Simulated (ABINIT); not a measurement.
# SnS (Aem2): G0W0 with ABINIT, start to end, part 2 of 3

Aim: the G0W0 gap of SnS (Aem2) on LDA, step by step.

ABINIT 10.8.3; LDA and many-body steps on it, plane waves. Known limits of the many-body steps: not at the basis limit; exchange with frozen shells missing; no spin-orbit coupling; coarse k mesh.

So far. Step 2 (Ground state): The gap is indirect, with the least direct gap 0.005 eV higher.

### Step 3. Bands along the symmetry lines

Level of this step: DFT, LDA, plane waves, norm-conserving pseudopotentials (ABINIT).

The cheap functional maps the bands first; the places of the edges decide which points the dearer methods must see.

run.abi reads:

```
acell 3*1.0 Angstrom
rprim 
  11.015137520000 0.000000000000 0.000000000000
  0.000000000000 2.891298841000 2.939976987200
  0.000000000000 -2.891298841000 2.939976987200
ntypat 2
znucl 50 16
natom 4
typat 1 1 2 2
xred 
  0.133134640000 0.237316220000 0.737316220000
  0.866865360000 0.737316220000 0.237316220000
  0.097744020000 0.786683780000 0.286683780000
  0.902255980000 0.286683780000 0.786683780000
pp_dirpath "pseudos"
pseudos "Sn.upf, S.upf"
ecut 32
iscf -2
irdden 1
kptopt 0
nkpt 92
kpt 
  0.00000000 0.00000000 0.00000000
  0.00000000 0.06250000 0.06250000
  0.00000000 0.12500000 0.12500000
  0.00000000 0.18750000 0.18750000
  0.00000000 0.25000000 0.25000000
  0.00000000 0.31250000 0.31250000
  0.00000000 0.37500000 0.37500000
  0.00000000 0.43750000 0.43750000
  0.00000000 0.50000000 0.50000000
  0.00000000 0.50102627 0.49897373
  0.00000000 0.50205253 0.49794747
  0.00000000 0.50307879 0.49692121
  0.00000000 0.50410506 0.49589494
  0.00000000 0.50513133 0.49486867
  0.00000000 0.50615759 0.49384241
  0.00000000 0.50718385 0.49281615
  0.00000000 0.50821012 0.49178988
  0.00000000 0.49178988 -0.49178988
  0.00000000 0.43031615 -0.43031615
  0.00000000 0.36884241 -0.36884241
  0.00000000 0.30736867 -0.30736867
  0.00000000 0.24589494 -0.24589494
  0.00000000 0.18442121 -0.18442121
  0.00000000 0.12294747 -0.12294747
  0.00000000 0.06147373 -0.06147373
  0.00000000 0.00000000 0.00000000
  0.06250000 0.00000000 0.00000000
  0.12500000 0.00000000 0.00000000
  0.18750000 0.00000000 0.00000000
  0.25000000 0.00000000 0.00000000
  0.31250000 0.00000000 0.00000000
  0.37500000 0.00000000 0.00000000
  0.43750000 0.00000000 0.00000000
  0.50000000 0.00000000 0.00000000
  0.50000000 0.06147374 -0.06147374
  0.50000000 0.12294747 -0.12294747
  0.50000000 0.18442121 -0.18442121
  0.50000000 0.24589494 -0.24589494
  0.50000000 0.30736867 -0.30736867
  0.50000000 0.36884241 -0.36884241
  0.50000000 0.43031615 -0.43031615
  0.50000000 0.49178988 -0.49178988
  0.50000000 0.50821012 0.49178988
  0.50000000 0.50718385 0.49281615
  0.50000000 0.50615759 0.49384241
  0.50000000 0.50513133 0.49486867
  0.50000000 0.50410506 0.49589494
  0.50000000 0.50307879 0.49692121
  0.50000000 0.50205253 0.49794747
  0.50000000 0.50102627 0.49897373
  0.50000000 0.50000000 0.50000000
  0.43750000 0.50000000 0.50000000
  0.37500000 0.50000000 0.50000000
  0.31250000 0.50000000 0.50000000
  0.25000000 0.50000000 0.50000000
  0.18750000 0.50000000 0.50000000
  0.12500000 0.50000000 0.50000000
  0.06250000 0.50000000 0.50000000
  0.00000000 0.50000000 0.50000000
  0.00000000 0.00000000 0.00000000
  0.00000000 0.06250000 0.00000000
  0.00000000 0.12500000 0.00000000
  0.00000000 0.18750000 0.00000000
  0.00000000 0.25000000 0.00000000
  0.00000000 0.31250000 0.00000000
  0.00000000 0.37500000 0.00000000
  0.00000000 0.43750000 0.00000000
  0.00000000 0.50000000 0.00000000
  0.06250000 0.50000000 0.00000000
  0.12500000 0.50000000 0.00000000
  0.18750000 0.50000000 0.00000000
  0.25000000 0.50000000 0.00000000
  0.31250000 0.50000000 0.00000000
  0.37500000 0.50000000 0.00000000
  0.43750000 0.50000000 0.00000000
  0.50000000 0.50000000 0.00000000
  0.50000000 0.43750000 0.00000000
  0.50000000 0.37500000 0.00000000
  0.50000000 0.31250000 0.00000000
  0.50000000 0.25000000 0.00000000
  0.50000000 0.18750000 0.00000000
  0.50000000 0.12500000 0.00000000
  0.50000000 0.06250000 0.00000000
  0.50000000 0.00000000 0.00000000
  0.50000000 0.06250000 0.06250000
  0.50000000 0.12500000 0.12500000
  0.50000000 0.18750000 0.18750000
  0.50000000 0.25000000 0.25000000
  0.50000000 0.31250000 0.31250000
  0.50000000 0.37500000 0.37500000
  0.50000000 0.43750000 0.43750000
  0.50000000 0.50000000 0.50000000
istwfk *1
nband 27
nbdbuf 2
tolwfr 1e-08
nstep 40
prtwf 0
prtvol 0
indata_prefix "in"
outdata_prefix "out"
tmpdata_prefix "tmp"
```

Launch:

```sh
$ OMP_NUM_THREADS=1 mpirun -n 4 abinit run.abi > log
```

Numbers of over 12 decimals in the logs are rounded to 6 here.

Log:

```text
.Version 10.8.3 of ABINIT. v10.8.2 released Aug 2026.

 Symmetries : space group Ab m 2 (# 39); Bravais oC (1-face-center ortho.)
[... echo of the input left out ...]
== DATASET  1 ==================================================================
-   mpi_nproc: 4, omp_nthreads: 1 (-1 if OMP is not activated)

--- !DatasetInfo
iteration_state: {dtset: 1, }
dimensions: {natom: 4, nkpt: 92, mband: 27, nsppol: 1, nspinor: 1, nspden: 1, mpw: 10986, }
cutoff_energies: {ecut:  32.0, pawecutdg:  -1.0, }
electrons: {nelect:   4.00000000E+01, charge:   0.00000000E+00, occopt:   1.00000000E+00, tsmear:   1.00000000E-02, }

 Real(R)+Recip(G) space primitive vectors, cartesian coordinates (Bohr,Bohr^-1):
 R(1)= 20.8155932  0.0000000  0.0000000  G(1)=  0.0480409  0.0000000  0.0000000
 R(2)=  0.0000000  5.4637630  5.5557513  G(2)=  0.0000000  0.0915120  0.0899968
 R(3)=  0.0000000 -5.4637630  5.5557513  G(3)=  0.0000000 -0.0915120  0.0899968
 Unit cell volume ucvol=  1.2637275E+03 bohr^3
 Angles (23,13,12)=  8.90434383E+01  9.00000000E+01  9.00000000E+01 degrees

 getcut: wavevector=  0.0000  0.0000  0.0000  ngfft= 108  40  40
         ecut(hartree)=     32.000   => boxcut(ratio)=   2.01613

--- Pseudopotential description ------------------------------------------------
- Sn Generated using ONCVPSP code by D. R. Hamann
- 50.00000  14.00000  180309                  znucl, zion, pspdat
12 -1012 2 -1 1608                            pspcod,pspxc,lmax,lloc,mmax
     nproj     2     2     2
  pspatm : epsatm=   32.48077459
         --- l  ekb(1:nproj) -->
             0    5.556390    0.748969
             1    4.170292    0.735731
             2   -5.321066   -1.534781
 pspatm: atomic psp has been read  and splines computed

- S Generated using ONCVPSP code by D. R. Hamann
- 16.00000   6.00000  180309                  znucl, zion, pspdat
12 -1012 2 -1 1132                            pspcod,pspxc,lmax,lloc,mmax
     nproj     2     2     2
  pspatm : epsatm=    8.64647033
         --- l  ekb(1:nproj) -->
[...]
pspatm: atomic psp has been read  and splines computed

--------------------------------------------------------------------------------

================================================================================
 prteigrs : about to open file out_EIG
 Non-SCF case, kpt    1 (  0.00000  0.00000  0.00000), residuals and eigenvalues=
  4.17E-09  2.08E-09  8.10E-09  2.23E-09  4.75E-09  2.29E-09  3.37E-09  2.13E-09
  2.14E-09  1.49E-09  4.80E-09  7.40E-09  8.39E-09  7.44E-09  9.72E-09  7.41E-09
  9.74E-09  4.44E-09  3.34E-09  3.75E-09  5.12E-09  9.57E-09  8.94E-09  9.38E-09
[...]
-7.6735E-01 -7.6731E-01 -7.6706E-01 -7.6684E-01 -7.6658E-01 -7.6616E-01
 -7.6546E-01 -7.6507E-01 -7.6490E-01 -7.6456E-01 -4.9154E-01 -4.3119E-01
 -2.4150E-01 -1.5708E-01 -1.3993E-01 -1.1733E-01 -1.1616E-01 -6.3068E-02
[...]
Non-SCF case, kpt    3 (  0.00000  0.12500  0.12500), residuals and eigenvalues=
[...]
Non-SCF case, kpt   91 (  0.50000  0.43750  0.43750), residuals and eigenvalues=
[...]
Non-SCF case, kpt   92 (  0.50000  0.50000  0.50000), residuals and eigenvalues=
[...]
-2.3780E-01 -2.1595E-01 -1.8325E-01 -1.6008E-01 -1.2375E-01 -1.1676E-01
 -6.1914E-02 -5.3318E-02  1.2322E-01  1.4377E-01  1.5920E-01  1.5972E-01
[...]
--- !ResultsGS
iteration_state: {dtset: 1, }
comment   : Summary of ground state results
lattice_vectors:
- [ 20.8155932,   0.0000000,   0.0000000, ]
- [  0.0000000,   5.4637630,   5.5557513, ]
- [  0.0000000,  -5.4637630,   5.5557513, ]
lattice_lengths: [  20.81559,    7.79224,    7.79224, ]
lattice_angles: [ 89.043,  90.000,  90.000, ] # degrees, (23, 13, 12)
lattice_volume:   1.2637275E+03
convergence: {deltae:  0.000E+00, res2:  0.000E+00, residm:  9.985E-09, diffor:  0.000E+00, }
etotal    :  -1.79322088E+02
entropy   :   0.00000000E+00
fermie    :  -1.47141024E-03
cartesian_stress_tensor: null
pressure_GPa: null
xred      :
- [  1.3313E-01,   2.3732E-01,   7.3732E-01, Sn]
- [  8.6687E-01,   7.3732E-01,   2.3732E-01, Sn]
- [  9.7744E-02,   7.8668E-01,   2.8668E-01,  S]
- [  9.0226E-01,   2.8668E-01,   7.8668E-01,  S]
cartesian_forces: null
force_length_stats: {min: null, max: null, mean: null, }

 Integrated electronic density in atomic spheres:
 ------------------------------------------------
 Atom  Sphere_radius  Integrated_density
[...]
================================================================================

 ----iterations are completed or convergence reached----

 Mean square residual over all n,k,spin=   51.229E-10; max=  99.852E-10
 reduced coordinates (array xred) for    4 atoms
[...]
cartesian coordinates (angstrom) at end:
    1      1.466496    -1.445649     2.865397
    2      9.548641     1.445649     2.865397
    3      1.076664     1.445649     3.155676
    4      9.938474    -1.445649     3.155676
 length scales=  1.889726125908  1.889726125908  1.889726125908 bohr
              =  1.000000000000  1.000000000000  1.000000000000 angstroms
 prteigrs : about to open file out_EIG
 Eigenvalues (hartree) for nkpt=  92  k points:
 kpt#   1, nband= 27, wtk=  1.00000, kpt=  0.0000  0.0000  0.0000 (reduced coord)
[...]
kpt#   2, nband= 27, wtk=  1.00000, kpt=  0.0000  0.0625  0.0625 (reduced coord)
[...]
kpt#   3, nband= 27, wtk=  1.00000, kpt=  0.0000  0.1250  0.1250 (reduced coord)
[...]
kpt#  91, nband= 27, wtk=  1.00000, kpt=  0.5000  0.4375  0.4375 (reduced coord)
[...]
0.16695    0.18528    0.24915
 kpt#  92, nband= 27, wtk=  1.00000, kpt=  0.5000  0.5000  0.5000 (reduced coord)
[...]
-0.76488   -0.76467   -0.43668   -0.43665   -0.23780   -0.21595   -0.18325   -0.16008
  -0.12375   -0.11676   -0.06191   -0.05332    0.12322    0.14377    0.15920    0.15972
   0.16224    0.18300    0.26147

== END DATASET(S) ==============================================================
================================================================================

 -outvars: echo values of variables after computation  --------
            nband          27
             nkpt          92
          spgroup          39
 [... the other variables as echoed above ...]

 Calculation completed.
```

Wall time 2 min (4 MPI ranks of Intel Xeon Platinum 8488C (Sapphire Rapids), shared host); peak memory 0.77 GiB; 7.8 min of CPU time.

Numbers from this step:

- gap: 1.476 eV
- k of the valence top: 0, 0, 0
- k of the conduction bottom: 0.5, 0, 0
- least direct gap: 1.481 eV

The gap is 1.476 eV, as in the run before at this level.

The electronic bands at the labelled points (eV, zero at the top of the highest filled band):

| point | band 17 | band 18 | band 19 | band 20 | band 21 | band 22 | band 23 | band 24 |
| --- | --- | --- | --- | --- | --- | --- | --- | --- |
| Γ | -3.12 | -1.68 | -1.62 | 0.00 | 1.60 | 3.42 | 3.53 | 4.14 |
| halfway | -2.46 | -1.58 | -1.41 | -0.37 | 1.98 | 2.99 | 3.11 | 4.09 |
| Y | -3.33 | -3.14 | -1.65 | -1.41 | 3.39 | 3.98 | 4.39 | 4.41 |
| halfway | -3.33 | -3.13 | -1.65 | -1.41 | 3.39 | 3.98 | 4.39 | 4.40 |
| C0 | -3.33 | -3.13 | -1.64 | -1.41 | 3.39 | 3.98 | 4.39 | 4.40 |
| jump to Σ0 | -3.33 | -3.13 | -1.64 | -1.41 | 3.39 | 3.98 | 4.39 | 4.40 |
| halfway | -2.52 | -1.40 | -1.03 | -0.26 | 1.97 | 2.83 | 2.87 | 4.05 |
| Γ | -3.12 | -1.68 | -1.62 | 0.00 | 1.60 | 3.42 | 3.53 | 4.14 |
| halfway | -3.12 | -1.68 | -1.62 | 0.00 | 1.53 | 3.42 | 3.81 | 4.14 |
| Z | -3.12 | -1.68 | -1.62 | 0.00 | 1.48 | 3.42 | 4.13 | 4.20 |
| halfway | -2.52 | -1.40 | -1.03 | -0.26 | 1.94 | 2.77 | 2.88 | 4.07 |
| A0 | -3.33 | -3.13 | -1.64 | -1.41 | 3.39 | 3.95 | 4.37 | 4.38 |
| jump to E0 | -3.33 | -3.13 | -1.64 | -1.41 | 3.39 | 3.95 | 4.37 | 4.38 |
| halfway | -3.33 | -3.13 | -1.64 | -1.41 | 3.39 | 3.95 | 4.37 | 4.38 |
| T | -3.33 | -3.14 | -1.64 | -1.41 | 3.39 | 3.95 | 4.37 | 4.39 |
| halfway | -3.33 | -3.14 | -1.65 | -1.41 | 3.39 | 3.97 | 4.38 | 4.39 |
| Y | -3.33 | -3.14 | -1.65 | -1.41 | 3.39 | 3.98 | 4.39 | 4.41 |
| jump to Γ | -3.12 | -1.68 | -1.62 | 0.00 | 1.60 | 3.42 | 3.53 | 4.14 |
| halfway | -2.53 | -1.51 | -0.58 | -0.49 | 2.17 | 2.26 | 3.22 | 3.60 |
| S | -1.79 | -1.79 | -0.51 | -0.51 | 1.87 | 1.87 | 2.81 | 2.81 |
| halfway | -1.79 | -1.79 | -0.51 | -0.51 | 1.87 | 1.87 | 2.81 | 2.81 |
| R | -1.79 | -1.79 | -0.51 | -0.51 | 1.87 | 1.87 | 2.81 | 2.81 |
| halfway | -2.53 | -1.51 | -0.58 | -0.49 | 2.06 | 2.26 | 3.22 | 3.59 |
| Z | -3.12 | -1.68 | -1.62 | 0.00 | 1.48 | 3.42 | 4.13 | 4.20 |
| halfway | -2.46 | -1.58 | -1.41 | -0.37 | 1.94 | 3.01 | 3.03 | 4.08 |
| T | -3.33 | -3.14 | -1.64 | -1.41 | 3.39 | 3.95 | 4.37 | 4.39 |

### Step 4. Empty states on the mesh, 1×2×2 mesh, 121 bands

The sums over transitions need many empty states on a uniform mesh; this step solves for them.

run.abi reads:

```
acell 3*1.0 Angstrom
rprim 
  11.015137520000 0.000000000000 0.000000000000
  0.000000000000 2.891298841000 2.939976987200
  0.000000000000 -2.891298841000 2.939976987200
ntypat 2
znucl 50 16
natom 4
typat 1 1 2 2
xred 
  0.133134640000 0.237316220000 0.737316220000
  0.866865360000 0.737316220000 0.237316220000
  0.097744020000 0.786683780000 0.286683780000
  0.902255980000 0.286683780000 0.786683780000
pp_dirpath "pseudos"
pseudos "Sn.upf, S.upf"
ecut 32
ngkpt 1 2 2
nshiftk 1
shiftk 0 0 0
kptopt 1
chksymbreak 0
iscf -2
irdden 1
istwfk *1
nband 121
nbdbuf 10
tolwfr 1e-09
nstep 60
prtvol 0
indata_prefix "in"
outdata_prefix "out"
tmpdata_prefix "tmp"
```

Log:

```text
.Version 10.8.3 of ABINIT. v10.8.2 released Aug 2026.

 Symmetries : space group Ab m 2 (# 39); Bravais oC (1-face-center ortho.)
[... echo of the input left out ...]
== DATASET  1 ==================================================================
-   mpi_nproc: 4, omp_nthreads: 1 (-1 if OMP is not activated)
-    --> not optimal distribution: autoparal keyword recommended in input file <--

--- !DatasetInfo
iteration_state: {dtset: 1, }
dimensions: {natom: 4, nkpt: 3, mband: 121, nsppol: 1, nspinor: 1, nspden: 1, mpw: 10944, }
cutoff_energies: {ecut:  32.0, pawecutdg:  -1.0, }
electrons: {nelect:   4.00000000E+01, charge:   0.00000000E+00, occopt:   1.00000000E+00, tsmear:   1.00000000E-02, }

 Real(R)+Recip(G) space primitive vectors, cartesian coordinates (Bohr,Bohr^-1):
 R(1)= 20.8155932  0.0000000  0.0000000  G(1)=  0.0480409  0.0000000  0.0000000
 R(2)=  0.0000000  5.4637630  5.5557513  G(2)=  0.0000000  0.0915120  0.0899968
 R(3)=  0.0000000 -5.4637630  5.5557513  G(3)=  0.0000000 -0.0915120  0.0899968
 Unit cell volume ucvol=  1.2637275E+03 bohr^3
 Angles (23,13,12)=  8.90434383E+01  9.00000000E+01  9.00000000E+01 degrees

 getcut: wavevector=  0.0000  0.0000  0.0000  ngfft= 108  40  40
         ecut(hartree)=     32.000   => boxcut(ratio)=   2.01613

--- Pseudopotential description ------------------------------------------------
- Sn Generated using ONCVPSP code by D. R. Hamann
- 50.00000  14.00000  180309                  znucl, zion, pspdat
12 -1012 2 -1 1608                            pspcod,pspxc,lmax,lloc,mmax
     nproj     2     2     2
  pspatm : epsatm=   32.48077459
         --- l  ekb(1:nproj) -->
             0    5.556390    0.748969
             1    4.170292    0.735731
             2   -5.321066   -1.534781
 pspatm: atomic psp has been read  and splines computed

- S Generated using ONCVPSP code by D. R. Hamann
- 16.00000   6.00000  180309                  znucl, zion, pspdat
12 -1012 2 -1 1132                            pspcod,pspxc,lmax,lloc,mmax
     nproj     2     2     2
  pspatm : epsatm=    8.64647033
         --- l  ekb(1:nproj) -->
[...]
pspatm: atomic psp has been read  and splines computed

--------------------------------------------------------------------------------

================================================================================
 prteigrs : about to open file out_EIG
 Non-SCF case, kpt    1 (  0.00000  0.00000  0.00000), residuals and eigenvalues=
  7.43E-11  7.37E-11  9.76E-11  9.60E-11  9.19E-11  8.73E-11  9.90E-11  8.65E-11
  1.07E-10  9.14E-11  4.58E-10  3.70E-10  2.27E-10  2.78E-10  2.50E-10  8.69E-10
  5.02E-10  5.77E-10  7.03E-10  3.06E-10  6.31E-10  3.16E-10  2.09E-10  5.82E-10
[...]
1.17E-05
 -7.6735E-01 -7.6731E-01 -7.6706E-01 -7.6684E-01 -7.6658E-01 -7.6616E-01
 -7.6546E-01 -7.6507E-01 -7.6490E-01 -7.6456E-01 -4.9154E-01 -4.3119E-01
 -2.4150E-01 -1.5708E-01 -1.3993E-01 -1.1733E-01 -1.1616E-01 -6.3068E-02
[...]
1.2623E+00  1.2637E+00  1.2775E+00  1.2831E+00  1.2880E+00  1.2939E+00
  1.3145E+00  1.3150E+00  1.3216E+00  1.3312E+00  1.3328E+00  1.3338E+00
  1.3448E+00
 prteigrs : prtvol=0 or 1, do not print more k-points.

--- !ResultsGS
iteration_state: {dtset: 1, }
comment   : Summary of ground state results
lattice_vectors:
- [ 20.8155932,   0.0000000,   0.0000000, ]
- [  0.0000000,   5.4637630,   5.5557513, ]
- [  0.0000000,  -5.4637630,   5.5557513, ]
lattice_lengths: [  20.81559,    7.79224,    7.79224, ]
lattice_angles: [ 89.043,  90.000,  90.000, ] # degrees, (23, 13, 12)
lattice_volume:   1.2637275E+03
convergence: {deltae:  0.000E+00, res2:  0.000E+00, residm:  9.996E-10, diffor:  0.000E+00, }
etotal    :  -1.79322088E+02
entropy   :   0.00000000E+00
fermie    :  -1.47141024E-03
cartesian_stress_tensor: null
pressure_GPa: null
xred      :
- [  1.3313E-01,   2.3732E-01,   7.3732E-01, Sn]
- [  8.6687E-01,   7.3732E-01,   2.3732E-01, Sn]
- [  9.7744E-02,   7.8668E-01,   2.8668E-01,  S]
- [  9.0226E-01,   2.8668E-01,   7.8668E-01,  S]
cartesian_forces: null
force_length_stats: {min: null, max: null, mean: null, }

 Integrated electronic density in atomic spheres:
 ------------------------------------------------
 Atom  Sphere_radius  Integrated_density
[...]
================================================================================

 ----iterations are completed or convergence reached----

 Mean square residual over all n,k,spin=   47.436E-11; max=  99.955E-11
 reduced coordinates (array xred) for    4 atoms
[...]
0.097744020000      0.786683780000      0.286683780000
       0.902255980000      0.286683780000      0.786683780000

 cartesian coordinates (angstrom) at end:
    1      1.466496    -1.445649     2.865397
    2      9.548641     1.445649     2.865397
    3      1.076664     1.445649     3.155676
    4      9.938474    -1.445649     3.155676
 length scales=  1.889726125908  1.889726125908  1.889726125908 bohr
              =  1.000000000000  1.000000000000  1.000000000000 angstroms
 prteigrs : about to open file out_EIG
 Eigenvalues (hartree) for nkpt=   3  k points:
 kpt#   1, nband=121, wtk=  0.25000, kpt=  0.0000  0.0000  0.0000 (reduced coord)
[...]
1.21129    1.21700    1.22810    1.25718    1.26230    1.26366    1.27748    1.28306
   1.28798    1.29386    1.31451    1.31496    1.32160    1.33121    1.33283    1.33378
   1.34484
 prteigrs : prtvol=0 or 1, do not print more k-points.

== END DATASET(S) ==============================================================
================================================================================

 -outvars: echo values of variables after computation  --------
            nband         121
             nkpt           3
          spgroup          39
 [... the other variables as echoed above ...]

 Calculation completed.
```

It took 51 s on 4 MPI ranks; peak memory 0.44 GiB; 3.4 min of CPU time.

This step gave:

| Item | Value |
| --- | --- |
| gap | 1.600 eV |
| k of the valence top | 0, 0, 0 |
| k of the conduction bottom | 0, 0, 0 |
| least direct gap | 1.600 eV |
| k points computed | 3 |
| lowest point of the top converged band, above the valence top | 32.25 eV |

On this mesh the gap is 1.600 eV. The earlier step found 1.476 eV, so this mesh misses an edge.

(Continued in part 3 of 3.)

[Paths, hosts, dates, memory and timing lines, banners, echoed tables and standing remarks are left out of the program output.]

[Logs are printed without paths, hosts, clocks, repeated set-up lines and the standing remarks that a program may print on its own settings, such as how far it seeks lower states.]

[Runs of the session that timed out or met a known fault of the program may be left out.]

[Hosts, paths, dates, database ids (printed as entryN), source tags and the programs' standing remarks are cut or masked in the printed files.]

[G0W0 gaps are taken among the corrected bands and points alone; a level outside them can change the order at an edge.]

[Where the unnamed code stands beside ABINIT at settings called matched, ABINIT's density can come from a denser mesh and the files from another edition; pairs whose starting gaps differed by over 0.03 eV were left out, so agreement reads better than it is.]
